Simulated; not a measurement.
## TlBr: doping and the phonons

Does heavy doping soften TlBr?

Method: DFT PBE, scalar-relativistic, plane waves, PAW.

## Step 1: Set-up

Symmetry: Pm-3m, No. 221, cubic system. Conventional cell: a = 3.980 Å, b = 3.980 Å, c = 3.980 Å, α = 90.00°, β = 90.00°, γ = 90.00°. Nearest to Tl lie 8 Br at 3.45 Å. Nearest to Br lie 8 Tl at 3.45 Å. Farther neighbours and most contacts between anions are not listed.

Structure file:

```cif
data_structure
_symmetry_space_group_name_H-M 'P 1'
_symmetry_Int_Tables_number 1
_cell_length_a 3.9800
_cell_length_b 3.9800
_cell_length_c 3.9800
_cell_angle_alpha 90.000
_cell_angle_beta 90.000
_cell_angle_gamma 90.000
_cell_volume 63.04
loop_
_atom_site_label
_atom_site_type_symbol
_atom_site_fract_x
_atom_site_fract_y
_atom_site_fract_z
_atom_site_occupancy
Tl1 Tl 0.00000 0.00000 0.00000 1
Br2 Br 0.50000 0.50000 0.50000 1
```

## Step 2: The cell as tabulated

The cell keeps its given size, so that the results do not carry the functional's error in volume. Symmetry or small forces leave the ions in place.

Contents of input.yaml:

```yaml
crystal:
  lattice:
    - [3.98, 0.0, 0.0]
    - [0.0, 3.98, 0.0]
    - [0.0, 0.0, 3.98]
  atoms:
    - { symbol: Tl, position: [0.0, 0.0, 0.0] }
    - { symbol: Br, position: [0.5, 0.5, 0.5] }
kpoints:
  mp_grid: { grid: [8, 8, 8] }
hamiltonian:
  xc: pbe
scf:
  occupations: { method: gaussian, width: 0.02 }
output:
  forces: true
  stress: true
  eigenvalues: true
  populations: true
```

Launch:

```sh
> dft run input.yaml --threads 4 --pin off --max-ram 8192MiB --backend cpu --events-out ev --progress --plain --runs-dir out
```

Numbers of over 12 decimals in the logs are rounded to 6 here.

Log:

```text
Engine: dft, aarch64-unknown-linux-gnu
Pseudopotentials: kind: paw
Pseudopotential: Tl, paw, valence charge 13, recommended cutoff 420 eV (normal), Tl.paw
Pseudopotential: Br, paw, valence charge 7, recommended cutoff 420 eV (normal), Br.paw
Functional definition: PBE
  parameter kappa = 0.804
  parameter beta = 0.066725
  exchange = pbe_x(kappa = kappa, mu = beta*pi^2/3)
  correlation = pbe_c(beta = beta)
Crystal: 2 atoms, lattice volume = 63.045 Å³
Basis set: ecut = 420 eV, 1237 PW (Γ), exchange–correlation on 54×54×54 points (8 copies of the dense FFT grid, shifted against one another)
Bands: 14, of which v1, the nominal top of the filled ones, is band 10 counted from 1 (9 counted from 0)
Symmetry: 48 space group operations
Space group: Pm-3m (ITA 221), of the structure as read, at distance tolerance 4.0e-5 Å
k-points: 35 of 512
Non-local potential: Tl, projectors of the file, l = 0: 2, l = 1: 2, l = 2: 2, l = 3: 1
Non-local potential: Br, projectors of the file, l = 0: 2, l = 1: 2, l = 2: 2
PAW form: soft (Blöchl's): semilocal exchange-correlation on the pseudo side does not see the compensation charge
PAW one-centre angular grid: Tl, 590 points (default); XC on 64 Gauss nodes
PAW one-centre angular grid: Br, 110 points (default); XC on 64 Gauss nodes
Initial density: superposition of atomic densities (neutral atoms: chi_scale 0, normalization atom), corrected by the library's trained network
Initial wavefunctions: pseudopotential atomic-orbital guess
Functional: x = pbe(κ = 0.804, μ = 0.219515), c = pbe(β = 0.066725)
SCF iter   1: F=—  HF=-14228.994759 eV  |F-HF|=—  |Δ(HF+E_count)|=         —  Δρ=5.38e-4  dr2=2.78e-4  ethr=1.77e-3  ⟨swp⟩=6.6  Hψ=2837  notcnv=0
preconditioner: auto → Resta (q_TF=auto, 2.253 Å⁻¹)  ε∞=3.6  [insulator: Δε(μ)=1.850 eV  Ē_g=13.037 eV  σ=0.020 eV  W_gap=1.00  n_scr=18 (ndim 8)  ℏωp=20.9 eV  f_vac=0.000  D(μ)=0.00/eV (n_scr^D=0)  ε∞_Penn≈3.6]
SCF iter   2: F=—  HF=-14228.994105 eV  |F-HF|=—  |Δ(HF+E_count)|=   6.53e-4  Δρ=6.51e-4  dr2=5.73e-4  ethr=1.39e-6  ⟨swp⟩=3.1  Hψ=1490  notcnv=0
SCF iter   3: F=—  HF=-14228.994026 eV  |F-HF|=—  |Δ(HF+E_count)|=   7.96e-5  Δρ=4.64e-4  dr2=2.98e-4  ethr=1.39e-6  ⟨swp⟩=1.0  Hψ=490  notcnv=0
SCF iter   4: F=—  HF=-14228.993969 eV  |F-HF|=—  |Δ(HF+E_count)|=   5.63e-5  Δρ=3.68e-4  dr2=1.78e-4  ethr=1.39e-6  ⟨swp⟩=1.0  Hψ=490  notcnv=0
SCF iter   5: F=—  HF=-14228.993961 eV  |F-HF|=—  |Δ(HF+E_count)|=   8.75e-6  Δρ=5.75e-5  dr2=2.26e-6  ethr=8.90e-7  ⟨swp⟩=2.0  Hψ=778  notcnv=0
SCF iter   6: F=—  HF=-14228.993960 eV  |F-HF|=—  |Δ(HF+E_count)|=   3.35e-7  Δρ=7.21e-5  dr2=7.13e-6  ethr=1.13e-8  ⟨swp⟩=2.0  Hψ=840  notcnv=0
SCF iter   7: F=—  HF=-14228.993960 eV  |F-HF|=—  |Δ(HF+E_count)|=   2.33e-7  Δρ=6.64e-5  dr2=6.02e-6  ethr=1.13e-8  ⟨swp⟩=1.0  Hψ=490  notcnv=0
SCF iter   8: F=—  HF=-14228.993959 eV  |F-HF|=—  |Δ(HF+E_count)|=   7.49e-7  Δρ=5.14e-5  dr2=3.60e-6  ethr=1.13e-8  ⟨swp⟩=1.0  Hψ=490  notcnv=0
SCF iter   9: F=—  HF=-14228.993958 eV  |F-HF|=—  |Δ(HF+E_count)|=   8.33e-7  Δρ=2.48e-5  dr2=8.39e-7  ethr=1.13e-8  ⟨swp⟩=2.0  Hψ=605  notcnv=0
SCF iter  10: F=-14228.993958 eV  HF=-14228.993958 eV  |F-HF|=1.56e-10  |Δ(HF+E_count)|=   2.49e-7  Δρ=5.37e-7  dr2=1.19e-10  ethr=5.00e-10  ⟨swp⟩=3.1  Hψ=1993  notcnv=0
SCF 1 converged in 10 iterations: F = -14228.993958 eV  dr2 = 1.19e-10
  greatest PAW one-centre occupation: 0.967 electrons in one spin orbital (limit 2), on the Tl atom at site 0 (counted from 0), in its partial waves of l = 2
SCF converged after 10 iterations
Free energy (F): -14228.993958 eV
Harris-Foulkes:  -14228.993958 eV  (|F-HF|=1.56e-10)
Internal energy: -14228.993958 eV  (E = F + TS)
E sigma→0 (E₀):  -14228.993958 eV
Fermi energy:    6.083268 eV
--- Per-component energies (eV) ---
  E_band       = -41.558591
  E_kinetic    = 464.728893
  E_local      = -1221.567052  (includes V_loc(G=0)·N_el)
  E_nonlocal   = 388.123931
  E_hartree    = 426.822666
  E_xc         = -495.611837
  E_vxc        = -245.783789  (∫ρ·V_xc dr)
  E_paw        = -12408.539962  (= ΣΔE_a)
  E_vpaw       = -280.705865  (= ΣTr[D̂ρ^β])
  E_aug_tail   = 0.000033  (compensation charges beyond the density's cutoff)
  E_ewald      = -1382.950630
  E_smearing   = -0.000000  (= −TS)
  E_closure    = -0.000000  (closes the sum)
  Σ components = -14228.993958   (vs F -14228.993958, Δ=0.00e0)
--- Forces (eV/Å), atoms counted from 1 ---
  atom   1  Tl    -0.00000000    -0.00000000     0.00000000
  atom   2  Br     0.00000000     0.00000000     0.00000000
  max |Σ_I F_I| component: 1.38e-30 eV/Å
--- Stress (GPa, compression-positive) ---
        1.228891       0.000000       0.000000
        0.000000       1.228891       0.000000
        0.000000      -0.000000       1.228891
  P = ⅓ Tr σ = 1.2289 GPa (12.289 kbar)
--- Band table (eV; the first three rows and the last of 35) ---
  k-point 0: bands = [... 6 lower, 0.5103, 3.8466, 3.8466, 3.8466, 12.1626, 12.1626, 12.3811, 12.3811]
  k-point 1: bands = [... 6 lower, 0.3747, 3.9131, 3.9131, 3.9332, 10.9158, 12.1624, 12.1624, 12.2598]
  k-point 2: bands = [... 6 lower, 0.0542, 4.0822, 4.0822, 4.2319, 9.2341, 11.6403, 11.6403, 12.5383]
  k-point 34: bands = [... 6 lower, 2.4097, 3.2295, 3.2295, 3.2295, 7.2950, 7.2950, 7.2950, 17.9620]
--- Löwdin populations: 2 sites ---
  site symbol       q [e]
     0     Tl     12.7900
     1     Br      7.1818
  spilling = 0.001412 (of n_electrons = 20.000000)
```

The job ended after 0.68 s (4 threads of Arm Neoverse V2, shared host; peak memory 0.33 GiB; 2.2 s of CPU time).

Reading the cycles: dr2 is the Hartree energy of the density residual (eV), the measure of convergence; HF is the Harris–Foulkes estimate of the energy, which meets the free energy F at convergence.

Numbers from this step:

| Property | Result |
| --- | --- |
| free energy | -14228.9940 eV |
| pressure | 1.229 GPa |
| energy per atom | -7114.4970 eV |
| volume per atom | 31.52 Å³ |
| VBM k | 0, 0, -0.5 |
| CBM k | 0, 0, -0.5 |
| gap on the ground-state mesh | 1.856 eV |
| direct gap on the ground-state mesh | 1.856 eV |

At this level the gap is 1.86 eV on the k-mesh of the self-consistent run, which can miss the band edges.

## Step 3: Ground state, charge -0.2 e/cell

input.yaml, the sections that differ from step 2:

```yaml
total_charge: -0.2
scf:
  occupations: { method: fermi_dirac, width: 0.1 }
  n_extra_bands: 8
# crystal, kpoints, hamiltonian, output: as in step 2
```

Log:

```text
[...]
Crystal: 2 atoms, lattice volume = 63.045 Å³
Basis set: ecut = 420 eV, 1237 PW (Γ), exchange–correlation on 54×54×54 points (8 copies of the dense FFT grid, shifted against one another)
Bands: 19, of which v1, the nominal top of the filled ones, is band 10 counted from 1 (9 counted from 0)
Symmetry: 48 space group operations
[...]
k-points: 35 of 512
[...]
SCF iter   1: F=—  HF=-14227.559562 eV  |F-HF|=—  |Δ(HF+E_count)|=         —  Δρ=1.42e-2  dr2=1.52e-1  ethr=1.77e-3  ⟨swp⟩=7.4  Hψ=3529  notcnv=0  defer=25
[...]
SCF iter   7: F=-14227.493682 eV  HF=-14227.493682 eV  |F-HF|=1.43e-8  |Δ(HF+E_count)|=   6.58e-7  Δρ=5.92e-6  dr2=2.19e-8  ethr=4.95e-10  ⟨swp⟩=10.5  Hψ=3551  notcnv=0
SCF 1 converged in 7 iterations: F = -14227.493682 eV  dr2 = 2.19e-8
[...]
SCF converged after 7 iterations
Free energy (F): -14227.493682 eV
[...]
Internal energy: -14227.473644 eV  (E = F + TS)
E sigma→0 (E₀):  -14227.483663 eV
Entropy (-TS):   -0.020038 eV (-10.019 meV/atom)
Fermi energy:    7.701396 eV
[...]
--- Stress (GPa, compression-positive) ---
        0.891569       0.000000       0.000000
        0.000000       0.891569      -0.000000
        0.000000       0.000000       0.891569
  P = ⅓ Tr σ = 0.8916 GPa (8.916 kbar)
--- Band table (eV; the first three rows and the last of 35) ---
  k-point 0: bands = [... 6 lower, 0.4736, 3.7492, 3.7492, 3.7492, 12.0280, 12.0280, 12.3280, 12.3280, ... 5 higher]
  k-point 1: bands = [... 6 lower, 0.3340, 3.8158, 3.8158, 3.8400, 10.8314, 12.1077, 12.1077, 12.1255, ... 5 higher]
  k-point 2: bands = [... 6 lower, 0.0059, 3.9849, 3.9849, 4.1480, 9.1499, 11.5819, 11.5819, 12.4049, ... 5 higher]
  k-point 34: bands = [... 6 lower, 2.4116, 3.1288, 3.1288, 3.1288, 7.1994, 7.1994, 7.1994, 17.8343, ... 5 higher]
--- Löwdin populations: 2 sites ---
  site symbol       q [e]
     0     Tl     12.9582
     1     Br      7.2084
  spilling = 0.001654 (of n_electrons = 20.200000)
```

It took 0.85 s on 4 threads; peak memory 0.33 GiB.

This step gave:

```
free energy             : -14227.4937 eV
energy at zero smearing : -14227.4837 eV
smearing term TS        : 0.02004 eV
energy per atom         : -7113.7418 eV
```

## Step 4: Phonons, charge -0.2 e/cell

Phonons follow from the second derivative of the energy, found here by linear response.

input.yaml, the sections that differ from step 3:

```yaml
output:
  eigenvalues: true
phonons:
  method: dfpt
  qmesh: [2, 2, 2]
  temperatures: { t_max: 1000, t_step: 50 }
  qpath:
    path:
      - [[0.0, 0.0, 0.0], [0.0, 0.5, 0.0], [0.5, 0.5, 0.0], [0.0, 0.0, 0.0], [0.5, 0.5, 0.5], [0.0, 0.5, 0.0]]
      - [[0.5, 0.5, 0.5], [0.5, 0.5, 0.0]]
    npoints: 10
# crystal, total_charge, kpoints, hamiltonian, scf: as in step 3
```

Log:

```text
[...]
Crystal: 2 atoms, lattice volume = 63.045 Å³
Basis set: ecut = 420 eV, 1237 PW (Γ), exchange–correlation on 54×54×54 points (8 copies of the dense FFT grid, shifted against one another)
Bands: 19, of which v1, the nominal top of the filled ones, is band 10 counted from 1 (9 counted from 0)
Symmetry: 48 space group operations
k-points: 35 of 512
[...]
SCF iter   1: F=—  HF=-14227.559567 eV  |F-HF|=—  |Δ(HF+E_count)|=         —  Δρ=1.42e-2  dr2=1.52e-1  ethr=1.77e-3  ⟨swp⟩=7.4  Hψ=3529  notcnv=0  defer=25
[...]
SCF iter  10: F=-14227.493682 eV  HF=-14227.493682 eV  |F-HF|=3.64e-12  |Δ(HF+E_count)|=  2.55e-11  Δρ=4.50e-8  dr2=1.99e-12  ethr=1.00e-12  ⟨swp⟩=11.5  Hψ=3341  notcnv=0
SCF 1 converged in 10 iterations: F = -14227.493682 eV  dr2 = 1.99e-12
[...]
NSCF: frozen V_eff on 35 k-points
[...]
DFPT response loops at q = (0, 0, 0) (fractional): preconditioner auto → Kerker (q_TF=auto, 2.257 Å⁻¹) (partly filled bands, converged f_vac=0.000); β = 1.00, the filter's whole step (`scf.mixing.beta` (0.50) is not read by the response loops under this deck's `scf.mixing.preconditioner`; to damp them name `kerker` or `kerker_dos`, under which they read `scf.mixing.beta`, and type it under 1.00, their step now; both keys bind the ground state too); Broyden in place of MSR1
[...]
SCF converged after 10 iterations
Free energy (F): -14227.493682 eV
[...]
Internal energy: -14227.473644 eV  (E = F + TS)
E sigma→0 (E₀):  -14227.483663 eV
Entropy (-TS):   -0.020038 eV (-10.019 meV/atom)
Fermi energy:    7.701405 eV
[...]
--- Band table (eV; the first three rows and the last of 35) ---
  k-point 0: bands = [... 6 lower, 0.4736, 3.7492, 3.7492, 3.7492, 12.0279, 12.0279, 12.3280, 12.3280, ... 5 higher]
  k-point 1: bands = [... 6 lower, 0.3341, 3.8158, 3.8158, 3.8400, 10.8314, 12.1077, 12.1077, 12.1254, ... 5 higher]
  k-point 2: bands = [... 6 lower, 0.0059, 3.9850, 3.9850, 4.1480, 9.1499, 11.5820, 11.5820, 12.4049, ... 5 higher]
  k-point 34: bands = [... 6 lower, 2.4116, 3.1289, 3.1289, 3.1289, 7.1995, 7.1995, 7.1995, 17.8343, ... 5 higher]
--- Phonons (Γ-DFPT): 2 representative perturbations + reference (Σ response iterations 6) ---
  ASR residual: 1.106e-4 → 0.000e0 eV/Å²; symmetrization residual: 4.574e-5 eV/Å²
  ASR residual per site (eV/Å²): 4.55e-5 1.11e-4
  Γ frequencies (cm⁻¹): 0.00 0.00 0.00 50.27 50.27 50.27
--- Phonons (arbitrary-q DFPT): 4 irreducible q on the 2×2×2 mesh ---
  q = [0.0000, 0.0000, 0.0000] (star 1, of the zone-centre solve; hermiticity 1.71e-4, symmetrization 3.19e-11): 0.00 0.00 0.00 50.27 50.27 50.27
  q = [0.0000, 0.0000, -0.5000] (star 3, 4 solved perturbations in 400 linear systems a pass and spin channel, the states on 125 of 512 k-point pairs; hermiticity 1.46e-13, symmetrization 1.77e-13): 24.46 24.46 61.56 61.56 61.56 96.46
[...]
q = [-0.5000, -0.5000, -0.5000] (star 1, 2 solved perturbations on 75 of 512 k-point pairs; hermiticity 1.04e-13, symmetrization 1.63e-12): 42.05 42.05 42.05 91.06 91.06 91.06
  sum rule: each row above includes the acoustic sum rule's correction from the zone centre's row sums; it moved no ω² by more than (0.61 cm⁻¹)²
  mesh force constants: q→R imaginary residual 1.30e-17; ASR residual 1.106e-4 → 0.000e0 eV/Å²; symmetrization residual 7.772e-16 eV/Å²
  interpolated dispersion: 62 rows × 6 modes
  density of states and harmonic sums: on the 16×16×16 q-mesh, interpolated from the force constants of a 2×2×2 supercell (no non-analytic term)
  largest difference from the sums on the solved wave vectors: F 9.25e-2 eV, S 1.25e-4 and C_V 3.23e-5 eV/K
  zero-point energy: 0.019817 eV/cell   skipped modes (ω ≤ 0): 3   left out of the sums: 1.22e-4 of the cell's modes: C_V's classical limit lies that fraction below 3 k_B per atom; for a crystal, a wire or a layer, F and S can be off by more, and a phonons.interpolated_qmesh denser along its periods is the remedy for the sampling
```

It took 22 s on 4 threads; peak memory 0.6 GiB; 82 s of CPU time.

This step gave:

```yaml
gamma_frequencies: 0, 0, 0, 50.27, 50.27, 50.27 cm⁻¹ (negative: imaginary), no LO-TO term
lowest_on_path: 0 cm⁻¹
zero_point_energy: 0.01982 eV/cell
point_group: m-3m
unstable_on_mesh: no
share_imaginary: 0
highest_frequency: 96 cm⁻¹
mean_frequency: 53.3 cm⁻¹
debye_temperature_moment2: 107 K, from the second moment of the spectrum
log_mean_frequency: 48.4 cm⁻¹
```

No LO-TO term. The phonon branches at the labelled points (cm⁻¹):

| point | branch 1 | branch 2 | branch 3 | branch 4 | branch 5 | branch 6 |
| --- | --- | --- | --- | --- | --- | --- |
| Γ | 0 | 0 | 0 | 50 | 50 | 50 |
| halfway | 20 | 20 | 45 | 55 | 55 | 76 |
| X | 24 | 24 | 62 | 62 | 62 | 96 |
| halfway | 23 | 31 | 48 | 58 | 72 | 88 |
| M | 21 | 35 | 35 | 54 | 80 | 80 |
| halfway | 22 | 36 | 41 | 57 | 72 | 75 |
| Γ | 0 | 0 | 0 | 50 | 50 | 50 |
| halfway | 35 | 35 | 36 | 73 | 74 | 74 |
| R | 42 | 42 | 42 | 91 | 91 | 91 |
| halfway | 31 | 33 | 44 | 72 | 74 | 87 |
| X | 24 | 24 | 62 | 62 | 62 | 96 |
| jump to R | 42 | 42 | 42 | 91 | 91 | 91 |
| halfway | 33 | 39 | 39 | 75 | 86 | 86 |
| M | 21 | 35 | 35 | 54 | 80 | 80 |

The phonon branches as a text plot (rows in cm⁻¹):

```
     94 |      ****                                    ***
     90 |          *                         *****    *   **
     86 |     *     *                       *    *****     ***
     82 |    *       **                    *      *           **
     78 |            ********            **        *        *   *
     74 |   *       *      ***          *           *        *
     70 |          *         **        *             *
     66 |         *           *        *             ***
     62 |  *   ***             *     **                ***    *
     58 |    **  ****     ****  *   *                   *      *
     54 | * * *   *  *****    ***  **                  *        *
     50 |*** *     *            ****                  *
     46 |   *       *                                *
     42 |            *     ***               ********     **
     38 |             *  **** *         *****    **        ****
     34 |           *****    ***     ****          **       ** **
     30 |  *       *                   *            **
     26 |      ****            **   ***               ****    *
     22 | *  **   ************      *                          **
     18 |   *                 ***
     14 |  *                    ** *
     10 |**                      * *
      6 |*                       *
      2 |                         *
         Γ      X      M          Γ            R        X|R     M
```

The phonon density of states has structure finer than the step of the table below, so its rows give means over 5 cm⁻¹, whole bins alone (the curve runs from 0.5 to 96.5 cm⁻¹). Peaks (cm⁻¹: height): 24.5: 0.148, 36.5: 0.142, 40.5: 0.156, 60.5: 0.106, 81.5: 0.113.

Tetrahedra on 16 16 16, mean over bins of 1 cm⁻¹. Phonon density of states against wavenumber; means over each step:

| wavenumber (cm⁻¹) | phonon density of states (1/cm⁻¹/cell) |
| --- | --- |
| 5 | 3.8e-4 |
| 10 | 0.00188 |
| 15 | 0.00694 |
| 20 | 0.0397 |
| 25 | 0.127 |
| 30 | 0.0937 |
| 35 | 0.120 |
| 40 | 0.122 |
| 45 | 0.0478 |
| 50 | 0.0295 |
| 55 | 0.0544 |
| 60 | 0.102 |
| 65 | 0.0732 |
| 70 | 0.0682 |
| 75 | 0.0747 |
| 80 | 0.0991 |
| 85 | 0.0997 |
| 90 | 0.0343 |

## Step 5: Ground state, charge -0.08 e/cell

input.yaml, the sections that differ from step 4:

```yaml
total_charge: -0.08
output:
  forces: true
  stress: true
  eigenvalues: true
  populations: true
# crystal, kpoints, hamiltonian, scf: as in step 4
# phonons: removed
```

Log:

```text
[...]
Crystal: 2 atoms, lattice volume = 63.045 Å³
Basis set: ecut = 420 eV, 1237 PW (Γ), exchange–correlation on 54×54×54 points (8 copies of the dense FFT grid, shifted against one another)
Bands: 19, of which v1, the nominal top of the filled ones, is band 10 counted from 1 (9 counted from 0)
Symmetry: 48 space group operations
[...]
k-points: 35 of 512
[...]
k-point 1: bands = [... 6 lower, 0.3575, 3.8734, 3.8734, 3.8951, 10.8809, 12.1398, 12.1398, 12.2042, ... 5 higher]
  k-point 2: bands = [... 6 lower, 0.0340, 4.0425, 4.0425, 4.1975, 9.1991, 11.6163, 11.6163, 12.4832, ... 5 higher]
  k-point 34: bands = [... 6 lower, 2.4099, 3.1883, 3.1883, 3.1883, 7.2554, 7.2554, 7.2554, 17.9090, ... 5 higher]
--- Löwdin populations: 2 sites ---
  site symbol       q [e]
     0     Tl     12.8571
     1     Br      7.1928
  spilling = 0.001501 (of n_electrons = 20.080000)
[key lines of the parts left out:]
SCF converged after 7 iterations
Free energy (F): -14228.407766 eV
Fermi energy:    7.517393 eV
P = ⅓ Tr σ = 1.0727 GPa (10.727 kbar)
```

Elapsed: 0.84 s, on 4 threads; peak memory 0.34 GiB.

## Step 6: Phonons, charge -0.08 e/cell

input.yaml, the sections that differ from step 5:

```yaml
output:
  eigenvalues: true
phonons:
  method: dfpt
  qmesh: [2, 2, 2]
  temperatures: { t_max: 1000, t_step: 50 }
  qpath:
    path:
      - [[0.0, 0.0, 0.0], [0.0, 0.5, 0.0], [0.5, 0.5, 0.0], [0.0, 0.0, 0.0], [0.5, 0.5, 0.5], [0.0, 0.5, 0.0]]
      - [[0.5, 0.5, 0.5], [0.5, 0.5, 0.0]]
    npoints: 10
# crystal, total_charge, kpoints, hamiltonian, scf: as in step 5
```

Log:

```text
[...]
Crystal: 2 atoms, lattice volume = 63.045 Å³
Basis set: ecut = 420 eV, 1237 PW (Γ), exchange–correlation on 54×54×54 points (8 copies of the dense FFT grid, shifted against one another)
Bands: 19, of which v1, the nominal top of the filled ones, is band 10 counted from 1 (9 counted from 0)
Symmetry: 48 space group operations
k-points: 35 of 512
[...]
k-point 34: bands = [... 6 lower, 2.4099, 3.1884, 3.1884, 3.1884, 7.2554, 7.2554, 7.2554, 17.9090, ... 5 higher]
[...]
ASR residual: 1.136e-4 → 0.000e0 eV/Å²; symmetrization residual: 4.857e-5 eV/Å²
  ASR residual per site (eV/Å²): 7.44e-5 1.14e-4
  Γ frequencies (cm⁻¹): 0.00 0.00 0.00 43.47 43.47 43.47
--- Phonons (arbitrary-q DFPT): 4 irreducible q on the 2×2×2 mesh ---
[...]
interpolated dispersion: 62 rows × 6 modes
[...]
[key lines of the parts left out:]
SCF converged after 9 iterations
Free energy (F): -14228.407766 eV
Fermi energy:    7.517409 eV
```

Wall time 22 s (4 threads); peak memory 0.6 GiB; 82 s of CPU time.

(Continued in part 2 of 3.)

[Launcher and loader lines and one remark on files are left out of these logs.]

[Logs are printed without paths, hosts, clocks, repeated set-up lines and the standing remarks that a program may print on its own settings, such as how far it seeks lower states.]

[Hosts, paths, dates, database ids (printed as entryN), source tags and the programs' standing remarks are cut or masked in the printed files.]
